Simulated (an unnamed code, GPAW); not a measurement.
# Te2Mo (model structure) sheet: optical absorption, part 2 of 2

A sheet has no bulk dielectric constant, so the results for Te2Mo (model structure) are given per area. The cell was made here by substitution or stacking, whether or not such a phase is known. The cell is first relaxed with the unnamed code.

GPAW 26.7.0; DFT, PBE, plane-wave PAW (GPAW data sets), scalar-relativistic, RPA, optical limit.

So far: Set-up; Relaxation.

### 3. Ground state

The self-consistent density comes first; it also tells whether there is a gap, which decides the occupations and the need for a Drude term.

This step: DFT, PBE, plane-wave PAW (GPAW data sets), scalar-relativistic, ground state (GPAW 26.7.0).

The cell differs from the one that the last finished run ended in (c 30.959 → 19.308 Å).

Input file gs.py:

```python
from ase import Atoms
from ase.dft.bandgap import bandgap
from gpaw import GPAW, PW, FermiDirac

atoms = Atoms(['Te', 'Te', 'Mo'],
              cell=[[3.554848170529, -0.000000002814, 0.000000000000],
                    [-1.777424082827, 3.078588823682, 0.000000000000],
                    [0.000000000000, 0.000000000000, 19.307631060000]],
              scaled_positions=[[0.333333333333, 0.666666666667, 0.593638930200],
                                [0.333333333333, 0.666666666667, 0.406361069800],
                                [0.000000000000, 0.000000000000, 0.500000000000]],
              pbc=[True, True, False])
atoms.calc = GPAW(mode=PW(500), xc='PBE', kpts={'size': (7, 7, 1), 'gamma': True},
                  occupations=FermiDirac(0.05), maxiter=150, txt='gs.txt')
print('energy (eV)', atoms.get_potential_energy())
print('Fermi level (eV)', atoms.calc.get_fermi_level())
print('valence electrons', atoms.calc.get_number_of_electrons())
print('gap (eV)', bandgap(atoms.calc, output=None)[0])
print('direct gap (eV)', bandgap(atoms.calc, direct=True, output=None)[0])
atoms.calc.write('gs.gpw')
```

Run with:

```
OMP_NUM_THREADS=1 python gs.py
```

Numbers of over 12 decimals in the logs are rounded to 6 here.

Output:

```text
__  _  _
 | _ |_)|_||  |
 |__||  | ||/\| - 26.7.0

Versions:
  Python: 3.12.14
  ASE:    3.29.0
  Numpy:  2.5.5
  Scipy:  1.18.1
  Libxc:  7.0.0

Input parameters:
  mode=PW(ecut=500.0),
  kpts=MonkhorstPack(size=(7, 7, 1), gamma=True),
  maxiter=150,
  occupations=Occupations(name='fermi-dirac', width=0.05, fixmagmom=False),
  xc=XC(name='PBE')

Diagonalizing LCAO Hamiltonian
Converting LCAO to pw mode

         Te

       Mo
         Te

Atoms  # Å, Bohr magnetons
|   | symbol |        x |        y |         z |    initial magnetic moments |
| 0 |     Te | 0.000000 | 2.052393 | 11.461761 | ( 0.0000,  0.0000,  0.0000) |
| 1 |     Te | 0.000000 | 2.052393 |  7.845870 | ( 0.0000,  0.0000,  0.0000) |
| 2 |     Mo | 0.000000 | 0.000000 |  9.653816 | ( 0.0000,  0.0000,  0.0000) |

Unit cell  # Å
| periodic |         x |         y |         z |   lengths |     angles |
|      yes |  3.554848 | -0.000000 |  0.000000 |  3.554848 |  90.000000 |
|      yes | -1.777424 |  3.078589 |  0.000000 |  3.554848 |  90.000000 |
|       no |  0.000000 |  0.000000 | 19.307631 | 19.307631 | 120.000000 |

Number of symmetries: 12
Symmetry operations  # r_c * U_cc + t_c -> r_c
|    | kind |            matrix            |
|  0 |  σ   |  1, 1, 0,  0,-1, 0,  0, 0, 1 |
|  1 |  C2  |  1, 1, 0,  0,-1, 0,  0, 0,-1 |
|  2 |  E   |  1, 0, 0,  0, 1, 0,  0, 0, 1 |
|  3 |  σ   |  1, 0, 0,  0, 1, 0,  0, 0,-1 |
|  4 |  C3  |  0, 1, 0, -1,-1, 0,  0, 0, 1 |
|  5 |  S3  |  0, 1, 0, -1,-1, 0,  0, 0,-1 |
|  6 |  σ   |  0,-1, 0, -1, 0, 0,  0, 0, 1 |
|  7 |  C2  |  0,-1, 0, -1, 0, 0,  0, 0,-1 |
|  8 |  σ   | -1, 0, 0,  1, 1, 0,  0, 0, 1 |
|  9 |  C2  | -1, 0, 0,  1, 1, 0,  0, 0,-1 |
| 10 |  C3  | -1,-1, 0,  1, 0, 0,  0, 0, 1 |
| 11 |  S3  | -1,-1, 0,  1, 0, 0,  0, 0,-1 |

BZ-sampling:
  Number of BZ points: 49
  Number of IBZ points: 8

  Monkhorst-Pack size: [7, 7, 1]
  Monkhorst-Pack shift: [0, 0, 0]

K-points  # in reciprocal-cell coordinates
|   |                                coordinates |     weight |
| 0 | (  0.00000000,   0.00000000,   0.00000000) | 0.02040816 |
| 1 | (  0.14285714,   0.00000000,   0.00000000) | 0.12244898 |
| 2 | (  0.28571429,  -0.14285714,   0.00000000) | 0.12244898 |
| 3 | (  0.28571429,   0.00000000,   0.00000000) | 0.12244898 |
| 4 | (  0.42857143,  -0.14285714,   0.00000000) | 0.24489796 |
| 5 | (  0.42857143,   0.00000000,   0.00000000) | 0.12244898 |
| 6 | (  0.42857143,   0.28571429,   0.00000000) | 0.12244898 |
| 7 | (  0.42857143,   0.42857143,   0.00000000) | 0.12244898 |

Plane wave coefficients: 5415
Cutoff: 500.0 eV

Spin-components: 1 (collinear spins)
Bands:           20
Projectors:      16
Spin-degeneracy: 2
Datatype:        complex128

Parallelization:
  kpt:    1
  domain: 1
  band:   1

Density:
  Valence electrons: 26.0
  Components: 1
  Grid points: [ 20  20 100]
  Charge: 0.0  # |e|

Potential:
  Grid points: [ 20  20 100]

species:
  Te:
    name:    Tellurium
    id:
    Z:       52.0
    valence: 6
    core:    46
    charge:  0.0  # [|e|]
    compensation charges:
      type: gauss
      rc: 0.36  # [Å]
      lmax: 2
    cutoffs:
      filter: 2.09  # [Å]
      core: 3.17  # [Å]
    projectors
    | kind |    occ | energy [eV] | rcut [Å] |
    |   5s |  2.000 |     -15.089 |    1.180 |
    |   5p |  4.000 |      -5.955 |    1.196 |
    |    s |        |      12.123 |    1.180 |
    |    p |        |      21.256 |    1.196 |
    |    d |        |       0.000 |    1.238 |

    Using partial waves for Te as LCAO basis

  Mo:
    name:    Molybdenum
    id:
    Z:       42.0
    valence: 14
    core:    28
    charge:  0.0  # [|e|]
    compensation charges:
      type: gauss
      rc: 0.38  # [Å]
      lmax: 2
    cutoffs:
      filter: 2.16  # [Å]
      core: 1.42  # [Å]
    projectors
    | kind |    occ | energy [eV] | rcut [Å] |
    |   4s |  2.000 |     -64.307 |    1.238 |
    |   5s |  1.000 |      -4.084 |    1.238 |
    |   4p |  6.000 |     -38.491 |    1.296 |
    |   5p |  0.000 |      -1.044 |    1.296 |
    |   4d |  5.000 |      -3.754 |    1.296 |
    |    d |        |      23.458 |    1.296 |

    Using partial waves for Mo as LCAO basis

Reference energy: -479715.439499  # eV

eigensolver:
  PPCG
  Converge bands: occupied
  niter=2

density mixing:
  MSR1-Mixer
  Pratt-step length: 0.05
  Maximum mixing coefficient: 0.75
  Old densities: 10
  SVD Regularization: 0.005
  Good broyden scale: 1.0
  Trust region scale: 1.0
  Backstep threshold: 4.0
  History deletion threshold: 6.0
  Fourier metric: weight=20.0, sigma=0.015

occupation numbers:
  Fermi-Dirac:
    width: 0.0500  # eV

poisson solver:
  ecut: 4000.0  # eV

xc functional:
  name: PBE with 2 nearest neighbor stencil

convergence criteria:
- Maximum [total energy] change in last 3 cyles: 0.0005 eV / valence electron
- Maximum integral of absolute [dens]ity change: 0.0001 electrons / valence electron
- Maximum integral of absolute [eigenst]ate change: 4e-08 eV^2 / valence electron
maximum number of iterations: 150

SCF iterations
|iter     |      energy | eigst |  dens |
|iter:   1||  -19.276146 | +0.26 |       |
|iter:   2||  -19.067600 | -1.27 | -1.06 |
|iter:   3||  -18.594547 | -1.41 | -1.10 |
|iter:   4||  -18.523697 | -1.71 | -1.43 |
|iter:   5||  -18.519209 | -2.64 | -1.79 |
|iter:   6||  -18.516670c| -3.18 | -2.04 |
|iter:   7||  -18.516711c| -4.39 | -2.90 |
|iter:   8||  -18.516718c| -5.27 | -3.57 |
|iter:   9||  -18.516718c| -6.15 | -4.13c|
|iter:  10||  -18.516718c| -6.98 | -4.79c|
|iter:  11||  -18.516718c| -7.51c| -5.21c|

Converged in 11 steps
Energy contributions relative to reference atoms: (reference = -479715.439499)

Energy contributions:
  Kinetic:           3.912011
  Coulomb:          -8.540864
  Zero:             -0.053447
  External:          0.000000
  Xc:              -13.834418
  Entropy:          -0.000001
  Spinorbit:         0.000000
  ----------------------------
  Free energy:     -18.516719
  Extrapolated:    -18.516718

dipole moment: (-12.435167, -8.103750, -0.000545)  # |e|*Ang

Fermi level: 0.218
Eigenvalues  # (at kpt = [0.000, 0.000, 0.000])
| band index |      eig [eV] | occ [0-2] |
|          0 |       -61.054 |     2.000 |
|        ... |               |           |
|          5 |       -11.913 |     2.000 |
|          6 |        -5.219 |     2.000 |
|          7 |        -2.031 |     2.000 |
|          8 |        -1.958 |     2.000 |
|          9 |        -1.958 |     2.000 |
|         10 |        -1.189 |     2.000 |
|         11 |        -1.189 |     2.000 |
|         12 |        -0.772 |     2.000 |
|         13 |         2.712 |     0.000 |
|         14 |         2.712 |     0.000 |
|         15 |         2.982 |     0.000 |
|         16 |         2.982 |     0.000 |
|         17 |         3.842 |     0.000 |
|         18 |         4.230 |     0.000 |
|         19 |         4.947 |     0.000 |

Gap: 1.378 eV
Transition (v -> c):
  (s=0, k=6, n=12, [0.43, 0.29, 0.00]) -> (s=0, k=6, n=13, [0.43, 0.29, 0.00])
No difference between direct/indirect transitions
vacuum-level: 4.564  # V

--- standard output ---
energy (eV) -18.516718
Fermi level (eV) 0.218170
valence electrons 26.0
gap (eV) 1.377749
direct gap (eV) 1.377749
```

This step gave:

| Item | Value |
| --- | --- |
| energy | -18.52 eV |
| Fermi energy | 0.2182 eV |
| gap on the k-mesh | 1.378 eV |
| direct gap on the mesh | 1.378 eV |
| electrons | 26 |

There is a gap, 1.38 eV on this mesh (points off the mesh can give less), so no carriers' term is needed.

### 4. Bands for the response

The response needs many more empty bands than the density does.

This step: DFT, PBE, plane-wave PAW (GPAW data sets), scalar-relativistic, bands at fixed density (GPAW 26.7.0).

Input file nscf.py:

```python
from ase.dft.bandgap import bandgap
from gpaw import GPAW, FermiDirac

calc = GPAW('gs.gpw').fixed_density(kpts={'size': (18, 18, 1), 'gamma': True}, nbands=55, convergence={'bands': 49},
                                    occupations=FermiDirac(0.001), txt='nscf.txt')
print('gap (eV)', bandgap(calc, output=None)[0])
print('direct gap (eV)', bandgap(calc, direct=True, output=None)[0])
print('top band over the Fermi level (eV)', min(calc.get_eigenvalues(kpt=k)[48] for k in range(len(calc.get_ibz_k_points()))) - calc.get_fermi_level())
calc.write('full.gpw', mode='all')
```

Run with:

```
OMP_NUM_THREADS=1 python nscf.py
```

Output:

```text
Diagonalizing LCAO Hamiltonian
Converting LCAO to pw mode
convergence criteria:
- Maximum integral of absolute [eigenst]ate change: 4e-08 eV^2 / valence electron
maximum number of iterations: 150

SCF iterations
|iter     |      energy | eigst |  dens |
|iter:   1||             | +3.51 |       |
|iter:   2||             | +2.15 |       |
|iter:   3||             | +1.25 |       |
|iter:   4||             | +0.25 |       |
|iter:   5||             | -0.59 |       |
|iter:   6||             | -1.41 |       |
|iter:   7||             | -2.14 |       |
|iter:   8||             | -2.90 |       |
|iter:   9||             | -3.57 |       |
|iter:  10||             | -4.25 |       |
|iter:  11||             | -4.87 |       |
|iter:  12||             | -5.44 |       |
|iter:  13||             | -5.95 |       |
|iter:  14||             | -6.47 |       |
|iter:  15||             | -6.96 |       |
|iter:  16||             | -7.51c|       |
SCF steps: 16
  __  _  _
 | _ |_)|_||  |
 |__||  | ||/\| - 26.7.0

Versions:
  Python: 3.12.14
  ASE:    3.29.0
  Numpy:  2.5.5
  Scipy:  1.18.1
  Libxc:  7.0.0

Input parameters:
  mode=PW(ecut=500.0),
  convergence={'bands': 49},
  gpts=array([ 20,  20, 100]),
  kpts=MonkhorstPack(size=(18, 18, 1), gamma=True),
  maxiter=150,
  nbands=55,
  occupations=Occupations(name='fermi-dirac', width=0.001, fixmagmom=False),
  parallel={},
  xc=XC(name='PBE')

--- standard output ---
gap (eV) 1.066478
direct gap (eV) 1.066478
top band over the Fermi level (eV) 16.714913
```

Read-outs, printed or worked out from the files:

```
gap on the k-mesh      : 1.066 eV
direct gap on the mesh : 1.066 eV
```

### 5. Dielectric function, RPA

Local fields let the induced charge screen the field inside the cell, which as a rule lowers ε, most along directions where the density is uneven.

This step: DFT, PBE, plane-wave PAW (GPAW data sets), scalar-relativistic, RPA, optical limit (GPAW 26.7.0).

Input file df.py:

```python
from gpaw.response.df import DielectricFunction

df = DielectricFunction('full.gpw', frequencies={'type': 'nonlinear', 'domega0': 0.03, 'omega2': 8},
                        ecut=60,
                        eta=0.2,
                        nbands=49,
                        truncation='2D',
                        txt='df.txt')
for direction in ['x', 'z']:
    df.get_polarizability(xc='RPA', direction=direction, filename=f'df_{direction}.csv')
```

Run with:

```
OMP_NUM_THREADS=1 python df.py
```

Output:

```text
Using integrator: PointIntegrator
NonLinearFrequencyDescriptor(from 0.000 to 80.325 eV, 520 points)
Nonperiodic BCs:  [False False  True]
Using integrator: PointIntegrator
NonLinearFrequencyDescriptor(from 0.000 to 80.325 eV, 520 points)
Nonperiodic BCs:  [False False  True]

Calculating chi0 body with:
    Ground state adapter containing:
    Number of spins: 1
    Number of kpoints: 324
    Number of irreducible kpoints: 37
    Number of completely occupied states: 13
    Number of partially occupied states: 13

    Linear response parametrization:
    q_c: [0.0, 0.0, 0.0]
    Number of frequency points: 520
    Planewave cutoff: 60.0
    Number of bands: 49
    Number of planewaves: 217
    Broadening (eta): 0.2

Integrating chi0 body.

Symmetries of q_c:
    Direct symmetries (Uq -> q): 12
    Indirect symmetries (TUq -> q): 12
In total 24 allowed symmetries.

37 groups of equivalent kpoints. 88.580247% reduction.

Integral kind: spectral function

Calculating chi0 optical extensions with:
    Ground state adapter containing:
    Number of spins: 1
    Number of kpoints: 324
    Number of irreducible kpoints: 37
    Number of completely occupied states: 13
    Number of partially occupied states: 13

    Linear response parametrization:
    Number of frequency points: 520
    Planewave cutoff: 60.0
    Number of bands: 49
    Number of planewaves: 217
    Broadening (eta): 0.2
Integrating chi0 head and wings.

Symmetries of q_c:
    Direct symmetries (Uq -> q): 12
    Indirect symmetries (TUq -> q): 12
In total 24 allowed symmetries.

37 groups of equivalent kpoints. 88.580247% reduction.

Integral kind: spectral function wings
```

Numbers from this step:

```
static polarisability along x : 9.333 Å
```

Some rows of df_x.csv (energy; Re and Im without local fields; Re and Im with them):

```text
0.000000, 9.958256, -0.000000, 9.333413, -0.000000
0.460735, 10.376608, 0.426186, 9.700901, 0.369789
0.943989, 12.041695, 1.870480, 11.158590, 1.536662
1.451455, 12.353048, 5.920679, 11.943188, 4.934925
1.984998, 7.262368, 8.196695, 7.485101, 8.307589
2.546682, 7.542951, 9.220258, 7.197802, 9.136518
3.138794, 1.893420, 11.057740, 1.576955, 11.241649
3.763875, -1.038299, 7.846213, -1.336635, 7.163859
4.424758, -0.573155, 7.090569, -0.461399, 6.173926
5.124608, -4.152206, 5.077342, -3.598553, 5.395610
5.866977, -2.116119, 2.292889, -2.137765, 2.353049
6.655862, -0.818386, 1.913963, -0.993909, 1.900099
7.495775, 0.272832, 2.155249, -0.011808, 1.829475
8.391833, -0.458320, 3.716392, -0.307410, 3.108191
9.349861, -1.765551, 2.465060, -1.538843, 2.299186
10.376517, -1.644543, 1.391524, -1.505542, 1.277208
11.479449, -1.465647, 1.021699, -1.359223, 0.959291
12.667487, -1.346778, 0.907153, -1.134629, 0.839777
13.950874, -1.169776, 0.623202, -0.959574, 0.584740
```

The absorbance of the free sheet, E ∥ x has structure finer than the step of the table below, so its rows give means over 0.5 eV, whole bins alone (the curve runs from 0 to 15.0 eV). Peaks (eV: height): 3.14: 18.2, 4.93: 17.2, 8.58: 15.1.

Sum at mesh points, not converged in k; values under the direct gap are tails of Lorentzian lines. Table of absorbance of the free sheet, E ∥ x by photon energy; means over each step:

| photon energy (eV) | absorbance of the free sheet, E ∥ x (%) |
| --- | --- |
| 0.5 | 0.157 |
| 1.0 | 1.33 |
| 1.5 | 5.29 |
| 2.0 | 9.55 |
| 2.5 | 12.6 |
| 3.0 | 17.5 |
| 3.5 | 16.4 |
| 4.0 | 13.9 |
| 4.5 | 15.0 |
| 5.0 | 15.8 |
| 5.5 | 9.70 |
| 6.0 | 7.55 |
| 6.5 | 7.19 |
| 7.0 | 7.00 |
| 7.5 | 8.18 |
| 8.0 | 11.4 |
| 8.5 | 14.4 |
| 9.0 | 13.1 |
| 9.5 | 11.6 |
| 10.0 | 9.73 |
| 10.5 | 7.88 |
| 11.0 | 8.23 |
| 11.5 | 6.64 |
| 12.0 | 6.59 |
| 12.5 | 6.60 |
| 13.0 | 5.87 |
| 13.5 | 5.39 |
| 14.0 | 4.76 |
| 14.5 | 4.38 |

Sum at mesh points, not converged in k; values under the direct gap are tails of Lorentzian lines. Table of Im polarisability per area by photon energy; read off at these points:

| photon energy (eV) | E ∥ x (Å) | E ∥ z (Å) |
| --- | --- | --- |
| 0.00 | 0 | 0 |
| 0.50 | 0.414 | 4.8e-4 |
| 1.00 | 1.87 | 0.00102 |
| 1.50 | 5.46 | 0.00174 |
| 1.80 | 9.07 | 0.00250 |
| 2.00 | 8.24 | 0.00332 |
| 2.50 | 8.83 | 0.00829 |
| 3.00 | 11.5 | 0.0115 |
| 3.50 | 9.09 | 0.0137 |
| 4.00 | 6.43 | 0.0193 |
| 4.50 | 6.22 | 0.0188 |
| 4.89 | 6.72 | 0.0286 |
| 5.00 | 6.39 | 0.0375 |
| 5.50 | 2.94 | 0.0631 |
| 6.00 | 2.12 | 0.0670 |
| 6.50 | 1.90 | 0.0762 |
| 7.00 | 1.66 | 0.0711 |
| 7.50 | 1.84 | 0.0845 |
| 8.00 | 2.49 | 0.105 |
| 8.50 | 3.22 | 0.105 |
| 8.58 | 3.28 | 0.104 |
| 9.00 | 2.64 | 0.0973 |
| 9.50 | 2.18 | 0.132 |
| 10.00 | 1.70 | 0.149 |
| 10.50 | 1.27 | 0.134 |
| 11.00 | 1.33 | 0.126 |
| 11.50 | 0.947 | 0.174 |
| 12.00 | 0.939 | 0.197 |
| 12.50 | 0.901 | 0.181 |
| 13.00 | 0.741 | 0.220 |
| 13.50 | 0.669 | 0.274 |
| 14.00 | 0.577 | 0.268 |
| 14.50 | 0.487 | 0.272 |

### 6. Outcome

| Property | Result |
| --- | --- |
| static polarisability along x | 9.33 Å |

At this level (PBE, RPA) the Te2Mo sheet has a static in-plane polarisability of 9.33 Å and absorbs 10.1 % of green light at normal incidence. On the mesh the gap is 1.07 eV and the least direct gap 1.07 eV. Excitons and phonon-assisted transitions are missing; PBE gaps are as a rule too small, which pulls the onset down and the polarisability up. Spin-orbit coupling is left out although heavy atoms are present. GPAW gives the polarisability directly, with the Coulomb interaction cut off across the sheet. In this version of GPAW the matrix elements of the optical limit are incomplete, which can lower ε − 1 by up to a tenth where first-row anions or d states rule, and shift it by more in d metals. The sum runs over mesh points 0.11 Å⁻¹ apart with no interpolation, so peaks are partly noise of the mesh; over so small a direct gap single mesh points weigh heavily, so ε∞, n and their changes from run to run can be far off. Besides steps told in other documents, this task had 1 run with a known fault of program or setting; those not told in a step above aren't shown.

[Machine, clock and banner lines and Python warnings are left out of the logs.]

[Logs are printed without paths, hosts, clocks, repeated set-up lines and the standing remarks that a program may print on its own settings, such as how far it seeks lower states.]

[Hosts, paths, dates, database ids (printed as entryN), source tags and the programs' standing remarks are cut or masked in the printed files.]
